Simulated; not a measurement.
# BaZnPF: valence-band photoemission, part 2 of 4

Aim: the valence spectrum of BaZnPF from He I to hard X-rays, and which orbitals make each feature.

DFT, PBE, plane-wave PAW, default files, scalar-relativistic (the session's first sound run).

So far. Step 2 (The base run): At this level the gap is 0.44 eV on the path.

### Step 3. With spin–orbit coupling

This step: DFT, PBE, plane-wave PAW, default files, with spin-orbit coupling.

Spin–orbit coupling splits and shifts levels of heavy atoms, so the bands are solved again with spinors.

input.yaml reads:

```yaml
crystal:
  lattice:
    - [4.15634, 0.0, 0.0]
    - [0.0, 4.15634, 0.0]
    - [0.0, 0.0, 9.45743]
  atoms:
    - { symbol: Ba, position: [0.0, 0.5, 0.66823] }
    - { symbol: Ba, position: [0.5, 0.0, 0.33177] }
    - { symbol: Zn, position: [0.0, 0.0, 0.0] }
    - { symbol: Zn, position: [0.5, 0.5, 0.0] }
    - { symbol: P, position: [0.5, 0.0, 0.8509] }
    - { symbol: P, position: [0.0, 0.5, 0.1491] }
    - { symbol: F, position: [0.0, 0.0, 0.5] }
    - { symbol: F, position: [0.5, 0.5, 0.5] }
kpoints:
  mp_grid: { grid: [6, 6, 4] }
  band_path:
    path:
      - [[0.0, 0.0, 0.0], [0.0, 0.5, 0.0], [0.5, 0.5, 0.0], [0.0, 0.0, 0.0], [0.0, 0.0, 0.5], [0.0, 0.5, 0.5], [0.5, 0.5, 0.5], [0.0, 0.0, 0.5]]
      - [[0.0, 0.5, 0.0], [0.0, 0.5, 0.5]]
      - [[0.5, 0.5, 0.0], [0.5, 0.5, 0.5]]
    npoints: 10
scf:
  occupations: { method: fermi_dirac, width: 0.02 }
  n_extra_bands: 40
hamiltonian:
  xc: pbe
  pseudopotentials: { kind: paw_fr }
output:
  forces: true
  stress: true
  dos:
    projected: true
    de: 0.05
    e_range: [-30, 12]
    nscf_kmesh: { grid: [10, 10, 6] }
    method: { smearing: { sigma: 0.08, scheme: gaussian } }
  fatbands: true
magnetization:
  noncollinear: true
  spin_orbit: true
```

Command:

```sh
dft run input.yaml --threads 2 --pin off --max-ram 4096MiB --backend cpu --events-out ev --progress --plain --runs-dir out
```

Numbers of over 12 decimals in the logs are rounded to 6 here.

The log of the run:

```text
scf.n_extra_bands = 40 over 68 filled bands (N_el = 68.0): the run solves 108 bands
Engine: dft, x86_64-unknown-linux-gnu
Pseudopotentials: kind: paw_fr
Pseudopotential: Ba, paw_fr, valence charge 10, recommended cutoff 420 eV (normal), Ba.paw#standard-fr
Pseudopotential: Zn, paw_fr, valence charge 12, recommended cutoff 420 eV (normal), Zn.paw#standard-fr
Pseudopotential: P, paw_fr, valence charge 5, recommended cutoff 420 eV (normal), P.paw#standard-fr
Pseudopotential: F, paw_fr, valence charge 7, recommended cutoff 420 eV (normal), F.paw#standard-fr
Functional definition: PBE
  parameter kappa = 0.804
  parameter beta = 0.066725
  exchange = pbe_x(kappa = kappa, mu = beta*pi^2/3)
  correlation = pbe_c(beta = beta)
non-collinear run that drives no moment, with spin-orbit: no starting moment large enough to seed its density (crystal.atoms[].spin), no starting occupations that ask for one, no magnetisation constraint and no magnetic field, so the semilocal B_xc is pinned to zero
Crystal: 8 atoms, lattice volume = 163.379 Å³
Basis set: ecut = 420 eV, 3159 PW (Γ), exchange–correlation on 60×60×128 points (8 copies of the dense FFT grid, shifted against one another)
Bands: 108, of which v1, the nominal top of the filled ones, is band 68 counted from 1 (67 counted from 0)
Symmetry: 16 space group operations + 16 with time reversal
Magnetic group: BNS 129.412 (UNI 1072), of the structure as read, at distance tolerance 5.5e-5 Å
k-points: 30 of 144
Projection manifold: j_resolved (fully-relativistic pseudo-atomic orbitals)
Non-local potential: Ba, projectors of the file, l = 0: 3, l = 1: 4, l = 2: 4, l = 3: 4
Non-local potential: Zn, projectors of the file, l = 0: 2, l = 1: 4, l = 2: 6, l = 3: 2
Non-local potential: P, projectors of the file, l = 0: 2, l = 1: 4, l = 2: 4
Non-local potential: F, projectors of the file, l = 0: 2, l = 1: 4, l = 2: 2
PAW form: soft (Blöchl's): semilocal exchange-correlation on the pseudo side does not see the compensation charge
PAW one-centre angular grid: Ba, 194 points (default); XC on 64 Gauss nodes
PAW one-centre angular grid: Zn, 590 points (default); XC on 64 Gauss nodes
PAW one-centre angular grid: P, 110 points (default); XC on 64 Gauss nodes
PAW one-centre angular grid: F, 110 points (default); XC on 64 Gauss nodes
Initial density: superposition of atomic densities (chi_scale 0.1, normalization cell, long waves 95 % of neutral atoms (reshape's long-wave potential 1.95 eV rms, cloud 3.22 Å wide))
Initial wavefunctions: pseudopotential atomic-orbital guess
Functional: x = pbe(κ = 0.804, μ = 0.219515), c = pbe(β = 0.066725)
SCF iter   1: F=—  HF=-21739.331114 eV  |F-HF|=—  |Δ(HF+E_count)|=         —  Δρ=4.92e-1  dr2=1.13e3  dr2_m=0.00e0 (ungated)  ethr=3.10e-3  |M|=0.00e0 ∫|m|=0.00e0 μB  |m|>n=0.0e0 m-floor=0.0e0 τ_xc=0.0e0  β_m=0.30  ⟨swp⟩=10.3  Hψ=10551  notcnv=0  defer=440
[...]
preconditioner: auto → Resta (q_TF=auto, 2.357 Å⁻¹)  ε∞=3.9  [insulator: Δε(μ)=0.488 eV  Ē_g=13.280 eV  σ=0.020 eV  W_gap=1.00  n_scr=38 (ndim 8)  ℏωp=22.5 eV  f_vac=0.000  D(μ)=0.00/eV (n_scr^D=0)  ε∞_Penn≈3.9]
spin=Noncollinear: Resta preconditioning applied to the charge; magnetization (m_x, m_y, m_z) channels mix plain (no charge-response kernel on spin).
SCF iter   3: F=—  HF=-21686.462348 eV  |F-HF|=—  |Δ(HF+E_count)|=    4.95e0  Δρ=6.64e-2  dr2=6.83e0  dr2_m=0.00e0 (ungated)  ethr=3.10e-3  |M|=0.00e0 ∫|m|=0.00e0 μB  |m|>n=0.0e0 m-floor=0.0e0 τ_xc=0.0e0  β_m=0.46  ⟨swp⟩=3.1  Hψ=3138  notcnv=0  defer=998
SCF iter   4: F=—  HF=-21684.886819 eV  |F-HF|=—  |Δ(HF+E_count)|=    1.58e0  Δρ=1.96e-2  dr2=1.27e0  dr2_m=0.00e0 (ungated)  ethr=3.10e-3  |M|=0.00e0 ∫|m|=0.00e0 μB  |m|>n=0.0e0 m-floor=0.0e0 τ_xc=0.0e0  β_m=0.70  ⟨swp⟩=3.1  Hψ=3222  notcnv=0  defer=998
SCF iter   5: F=—  HF=-21684.734737 eV  |F-HF|=—  |Δ(HF+E_count)|=   1.52e-1  Δρ=7.67e-3  dr2=5.28e-1  dr2_m=0.00e0 (ungated)  ethr=1.86e-3  |M|=0.00e0 ∫|m|=0.00e0 μB  |m|>n=0.0e0 m-floor=0.0e0 τ_xc=0.0e0  β_m=0.57  ⟨swp⟩=2.7  Hψ=1929  notcnv=0  defer=998
SCF iter   6: F=—  HF=-21684.661943 eV  |F-HF|=—  |Δ(HF+E_count)|=   7.28e-2  Δρ=5.13e-3  dr2=3.02e-1  dr2_m=0.00e0 (ungated)  ethr=7.77e-4  |M|=0.00e0 ∫|m|=0.00e0 μB  |m|>n=0.0e0 m-floor=0.0e0 τ_xc=0.0e0  β_m=0.78  ⟨swp⟩=2.8  Hψ=2518  notcnv=0  defer=998
SCF iter   7: F=—  HF=-21684.630095 eV  |F-HF|=—  |Δ(HF+E_count)|=   3.18e-2  Δρ=6.42e-3  dr2=1.85e-1  dr2_m=0.00e0 (ungated)  ethr=4.44e-4  |M|=0.00e0 ∫|m|=0.00e0 μB  |m|>n=0.0e0 m-floor=0.0e0 τ_xc=0.0e0  β_m=0.86  ⟨swp⟩=3.1  Hψ=1360  notcnv=0  defer=998
SCF iter   8: F=—  HF=-21684.603820 eV  |F-HF|=—  |Δ(HF+E_count)|=   2.63e-2  Δρ=3.62e-3  dr2=8.57e-2  dr2_m=0.00e0 (ungated)  ethr=2.71e-4  |M|=0.00e0 ∫|m|=0.00e0 μB  |m|>n=0.0e0 m-floor=0.0e0 τ_xc=0.0e0  β_m=0.93  ⟨swp⟩=2.3  Hψ=1801  notcnv=0  defer=998
SCF iter   9: F=—  HF=-21684.587177 eV  |F-HF|=—  |Δ(HF+E_count)|=   1.66e-2  Δρ=2.10e-3  dr2=2.72e-2  dr2_m=0.00e0 (ungated)  ethr=1.26e-4  |M|=0.00e0 ∫|m|=0.00e0 μB  |m|>n=0.0e0 m-floor=0.0e0 τ_xc=0.0e0  β_m=0.97  ⟨swp⟩=3.2  Hψ=1622  notcnv=0  defer=1006
SCF iter  10: F=—  HF=-21684.579853 eV  |F-HF|=—  |Δ(HF+E_count)|=   7.32e-3  Δρ=2.11e-4  dr2=7.96e-5  dr2_m=0.00e0 (ungated)  ethr=4.01e-5  |M|=0.00e0 ∫|m|=0.00e0 μB  |m|>n=0.0e0 m-floor=0.0e0 τ_xc=0.0e0  β_m=0.98  ⟨swp⟩=4.1  Hψ=2446  notcnv=0  defer=1006
SCF iter  11: F=—  HF=-21684.580100 eV  |F-HF|=—  |Δ(HF+E_count)|=   2.47e-4  Δρ=7.11e-5  dr2=1.07e-5  dr2_m=0.00e0 (ungated)  ethr=1.17e-7  |M|=0.00e0 ∫|m|=0.00e0 μB  |m|>n=0.0e0 m-floor=0.0e0 τ_xc=0.0e0  β_m=0.96  ⟨swp⟩=2.7  Hψ=2350  notcnv=0  defer=1006
SCF iter  12: F=—  HF=-21684.580104 eV  |F-HF|=—  |Δ(HF+E_count)|=   3.84e-6  Δρ=2.92e-5  dr2=1.21e-6  dr2_m=0.00e0 (ungated)  ethr=1.57e-8  |M|=0.00e0 ∫|m|=0.00e0 μB  |m|>n=0.0e0 m-floor=0.0e0 τ_xc=0.0e0  β_m=0.98  ⟨swp⟩=2.0  Hψ=2078  notcnv=0  defer=1006
SCF iter  13: F=-21684.580105 eV  HF=-21684.580105 eV  |F-HF|=2.16e-8  |Δ(HF+E_count)|=   8.94e-7  Δρ=6.27e-6  dr2=7.16e-8  dr2_m=0.00e0 (ungated)  ethr=1.47e-10  |M|=0.00e0 ∫|m|=0.00e0 μB  |m|>n=0.0e0 m-floor=0.0e0 τ_xc=0.0e0  ⟨swp⟩=24.1  Hψ=17178  notcnv=0
SCF 1 converged in 13 iterations: F = -21684.580105 eV  dr2 = 7.16e-8
[...]
NSCF: frozen V_eff on 93 k-points
NSCF: frozen V_eff on 84 k-points
```

Elapsed: 12 min, on 2 threads of AMD EPYC 7R43, shared host; peak memory 1.9 GiB.

The run was cut off at the time limit after its SCF cycle had converged; no result of it is taken.

### Step 4. With RPBE

This step: DFT, RPBE, plane-wave PAW, default files, scalar-relativistic.

The run is repeated with RPBE on the same cell, to see how much the levels hang on the functional.

input.yaml, as its differences from that of step 3:

```diff
@@ -24,6 +24,6 @@
   occupations: { method: fermi_dirac, width: 0.02 }
-  n_extra_bands: 40
+  n_extra_bands: 20
 hamiltonian:
-  xc: pbe
-  pseudopotentials: { kind: paw_fr }
+  xc: rpbe
+  pseudopotentials: { kind: paw }
 output:
@@ -36,6 +36,2 @@
     nscf_kmesh: { grid: [10, 10, 6] }
-    method: { smearing: { sigma: 0.08, scheme: gaussian } }
   fatbands: true
-magnetization:
-  noncollinear: true
-  spin_orbit: true
```

The log of the run:

```text
[...]
Crystal: 8 atoms, lattice volume = 163.379 Å³
Basis set: ecut = 420 eV, 3159 PW (Γ), exchange–correlation on 60×60×128 points (8 copies of the dense FFT grid, shifted against one another)
Bands: 54, of which v1, the nominal top of the filled ones, is band 34 counted from 1 (33 counted from 0)
Symmetry: 16 space group operations
[...]
k-points: 30 of 144
[...]
SCF iter   1: F=—  HF=-21715.434517 eV  |F-HF|=—  |Δ(HF+E_count)|=         —  Δρ=4.24e-3  dr2=2.21e-2  ethr=1.77e-3  ⟨swp⟩=9.7  Hψ=10021  notcnv=0  defer=189
[...]
SCF iter   9: F=-21715.432931 eV  HF=-21715.432931 eV  |F-HF|=5.86e-9  |Δ(HF+E_count)|=   9.35e-8  Δρ=1.78e-6  dr2=1.36e-8  ethr=1.47e-10  ⟨swp⟩=20.5  Hψ=12459  notcnv=0
SCF 1 converged in 9 iterations: F = -21715.432931 eV  dr2 = 1.36e-8
[...]
NSCF: frozen V_eff on 93 k-points
[...]
SCF converged after 9 iterations
Free energy (F): -21715.432931 eV
[...]
Internal energy: -21715.432931 eV  (E = F + TS)
E sigma→0 (E₀):  -21715.432931 eV
Entropy (-TS):   -0.000000 eV (-0.000 meV/atom)
Fermi energy:    8.881539 eV
[...]
--- Forces (eV/Å), atoms counted from 1 ---
  atom   1  Ba    -0.00000000     0.00000000     0.30268696
  atom   2  Ba    -0.00000000     0.00000000    -0.30268696
  atom   3  Zn    -0.00000000     0.00000000     0.00000000
  atom   4  Zn    -0.00000000     0.00000000     0.00000000
  atom   5  P      0.00000000     0.00000000    -0.11309941
  atom   6  P      0.00000000     0.00000000     0.11309941
  atom   7  F      0.00000000     0.00000000     0.00000000
  atom   8  F      0.00000000     0.00000000     0.00000000
  max |Σ_I F_I| component: 2.24e-19 eV/Å
--- Stress (GPa, compression-positive) ---
        3.446267       0.000000       0.000000
        0.000000       3.446267       0.000000
        0.000000       0.000000       3.537290
  P = ⅓ Tr σ = 3.4766 GPa (34.766 kbar)
--- Band table (eV; the first three rows and the last of 30) ---
  k-point 0: bands = [... 30 lower, 6.4261, 8.0824, 8.6000, 8.6000, 9.1274, 10.3114, 10.9828, 11.1956, ... 16 higher]
  k-point 1: bands = [... 30 lower, 6.4254, 7.9624, 8.5972, 8.5972, 9.1752, 10.3663, 10.7443, 11.4538, ... 16 higher]
  k-point 2: bands = [... 30 lower, 6.4247, 7.8442, 8.5944, 8.5944, 9.2304, 10.4401, 10.5483, 11.7352, ... 16 higher]
  k-point 29: bands = [... 30 lower, 6.2139, 6.2139, 6.2247, 6.2247, 11.3946, 11.3946, 11.9404, 11.9404, ... 16 higher]
```

Run time: 53 s. Hardware: 2 threads; peak memory 0.75 GiB; 1.8 min of CPU time.

This step gave:

| Quantity | Value |
| --- | --- |
| free energy | -21715.4329 eV |
| Fermi energy | 8.882 eV |
| gap by band count | 0.5274 eV |
| pressure | 3.477 GPa |
| share of occupied states in no projected shell | 0.0149 of the occupied states in the window |
| gap on the path | 0.5270 eV |

Electronic bands along the path, in eV, zero at the Fermi level; v1 is the highest filled band, c1 the lowest empty one:

```csv
point,v4,v3,v2,v1,c1,c2,c3,c4
Γ,-2.46,-0.80,-0.28,-0.28,0.24,1.43,2.10,2.31
halfway,-2.05,-1.49,-0.79,-0.51,1.28,2.37,2.58,3.27
X,-1.26,-1.26,-1.19,-1.19,1.83,1.83,2.79,2.79
halfway,-2.48,-2.48,-1.76,-1.76,2.51,2.51,3.11,3.11
M,-2.73,-2.73,-2.60,-2.60,2.39,2.39,2.97,2.97
halfway,-3.21,-1.76,-1.48,-1.12,2.54,2.87,3.21,3.21
Γ,-2.46,-0.80,-0.28,-0.28,0.24,1.43,2.10,2.31
halfway,-2.46,-0.92,-0.29,-0.29,0.29,1.48,1.86,2.57
Z,-2.46,-1.04,-0.29,-0.29,0.35,1.56,1.66,2.85
halfway,-2.04,-1.35,-0.77,-0.53,1.32,2.32,2.49,3.69
R,-1.25,-1.25,-1.19,-1.19,1.93,1.93,2.76,2.76
halfway,-2.48,-2.48,-1.81,-1.81,2.72,2.72,3.11,3.11
A,-2.67,-2.67,-2.66,-2.66,2.51,2.51,3.06,3.06
halfway,-3.25,-1.75,-1.47,-1.08,2.64,3.05,3.24,3.70
Z,-2.46,-1.04,-0.29,-0.29,0.35,1.56,1.66,2.85
jump to X,-1.26,-1.26,-1.19,-1.19,1.83,1.83,2.79,2.79
halfway,-1.26,-1.26,-1.19,-1.19,1.87,1.87,2.79,2.79
R,-1.25,-1.25,-1.19,-1.19,1.93,1.93,2.76,2.76
jump to M,-2.73,-2.73,-2.60,-2.60,2.39,2.39,2.97,2.97
halfway,-2.70,-2.70,-2.63,-2.63,2.44,2.44,3.01,3.01
A,-2.67,-2.67,-2.66,-2.66,2.51,2.51,3.06,3.06
```

Of the projections kept (Ba s, Ba p, Zn s, Zn d, P s, P p, F p, not projected), the largest for each band there; the rest of the weight can lie on other orbitals:

```csv
point,v4,v3,v2,v1,c1,c2,c3,c4
Γ,P p 0.85,P p 0.79,P p 0.91,P p 0.91,Zn s 0.78,not projected 0.84,not projected 0.98,Ba s 0.36
X,P p 0.85,P p 0.85,P p 0.88,P p 0.88,Zn s 0.38,Zn s 0.38,not projected 0.93,not projected 0.93
M,P p 0.85,P p 0.85,P p 0.88,P p 0.88,not projected 0.54,not projected 0.54,not projected 0.46,not projected 0.46
Γ,P p 0.85,P p 0.79,P p 0.91,P p 0.91,Zn s 0.78,not projected 0.84,not projected 0.98,Ba s 0.36
Z,P p 0.85,P p 0.74,P p 0.91,P p 0.91,Zn s 0.83,not projected 0.92,not projected 1.00,P s 0.31
R,P p 0.88,P p 0.88,P p 0.88,P p 0.88,not projected 0.39,not projected 0.39,not projected 0.82,not projected 0.82
```

Maxima picked by a test of local sharpness, so broad peaks and shoulders can be missing; peaks within 0.45 eV of a curve's cut are left out. Valence peaks, by row:

```csv
photon energy (eV),binding energy (eV),height (% of the maximum within 13 eV),main shell,its share (%)
21.2,7,32.32,Zn 3d,79.3
21.2,5.4,100,F 2p,96.34
21.2,1.5,17.01,P 3p,87.26
40.8,12.75,27.17,Ba 5p,88.32
40.8,10,6.741,P 3s,52.06
40.8,7,41.75,Zn 3d,85.62
40.8,5.4,100,F 2p,97.11
40.8,1.55,4.598,P 3p,55.24
1487,27.4,15.68,Ba 5s,89.19
1487,24,17.54,F 2s,88.93
1487,12.75,68.32,Ba 5p,96.39
1487,10,17.78,P 3s,58.85
1487,7.05,100,Zn 3d,96.56
1487,4.5,11.73,Zn 3d,31.19
1487,1.5,5.624,P 3p,58.08
5950,27.45,32.21,Ba 5s,96.31
5950,24.05,13.72,F 2s,71.15
5950,12.75,100,Ba 5p,98.1
5950,10.1,16.68,P 3s,58.58
5950,7,14.37,Zn 3d,74.2
5950,4.4,7.921,Zn 4s,52.36
```

Spectra as before, but with a recipe of its own (widths, and in some runs the light), which changes peak heights and what is resolved: Gaussian 0.3 eV, Lorentzian 0.1 eV plus 0.08 times the binding energy, linear light, analyser at 10°, Fermi edge at 300 K; some photon energies differ too.

Side by side:

```csv
quantity,this run,base run,difference
gap on the path (eV),0.52700,0.44,0.0870
```

One result that differs is the gap on the path, 0.527 eV against 0.44 eV.

At this level the gap is 0.53 eV on the path.

[end of part 2 of 4]

[Logs are printed without paths, hosts, clocks, repeated set-up lines and the standing remarks that a program may print on its own settings, such as how far it seeks lower states.]

[Hosts, paths, dates, database ids (printed as entryN), source tags and the programs' standing remarks are cut or masked in the printed files.]

[Maps of the electrostatic potential energy from the program leave out the sawtooth potential of an applied field or a dipole correction, so their vacuum need not be flat; work functions include it.]

[Peak lists hold at most the 14 tallest peaks of each spectrum; further lines can be left out.]
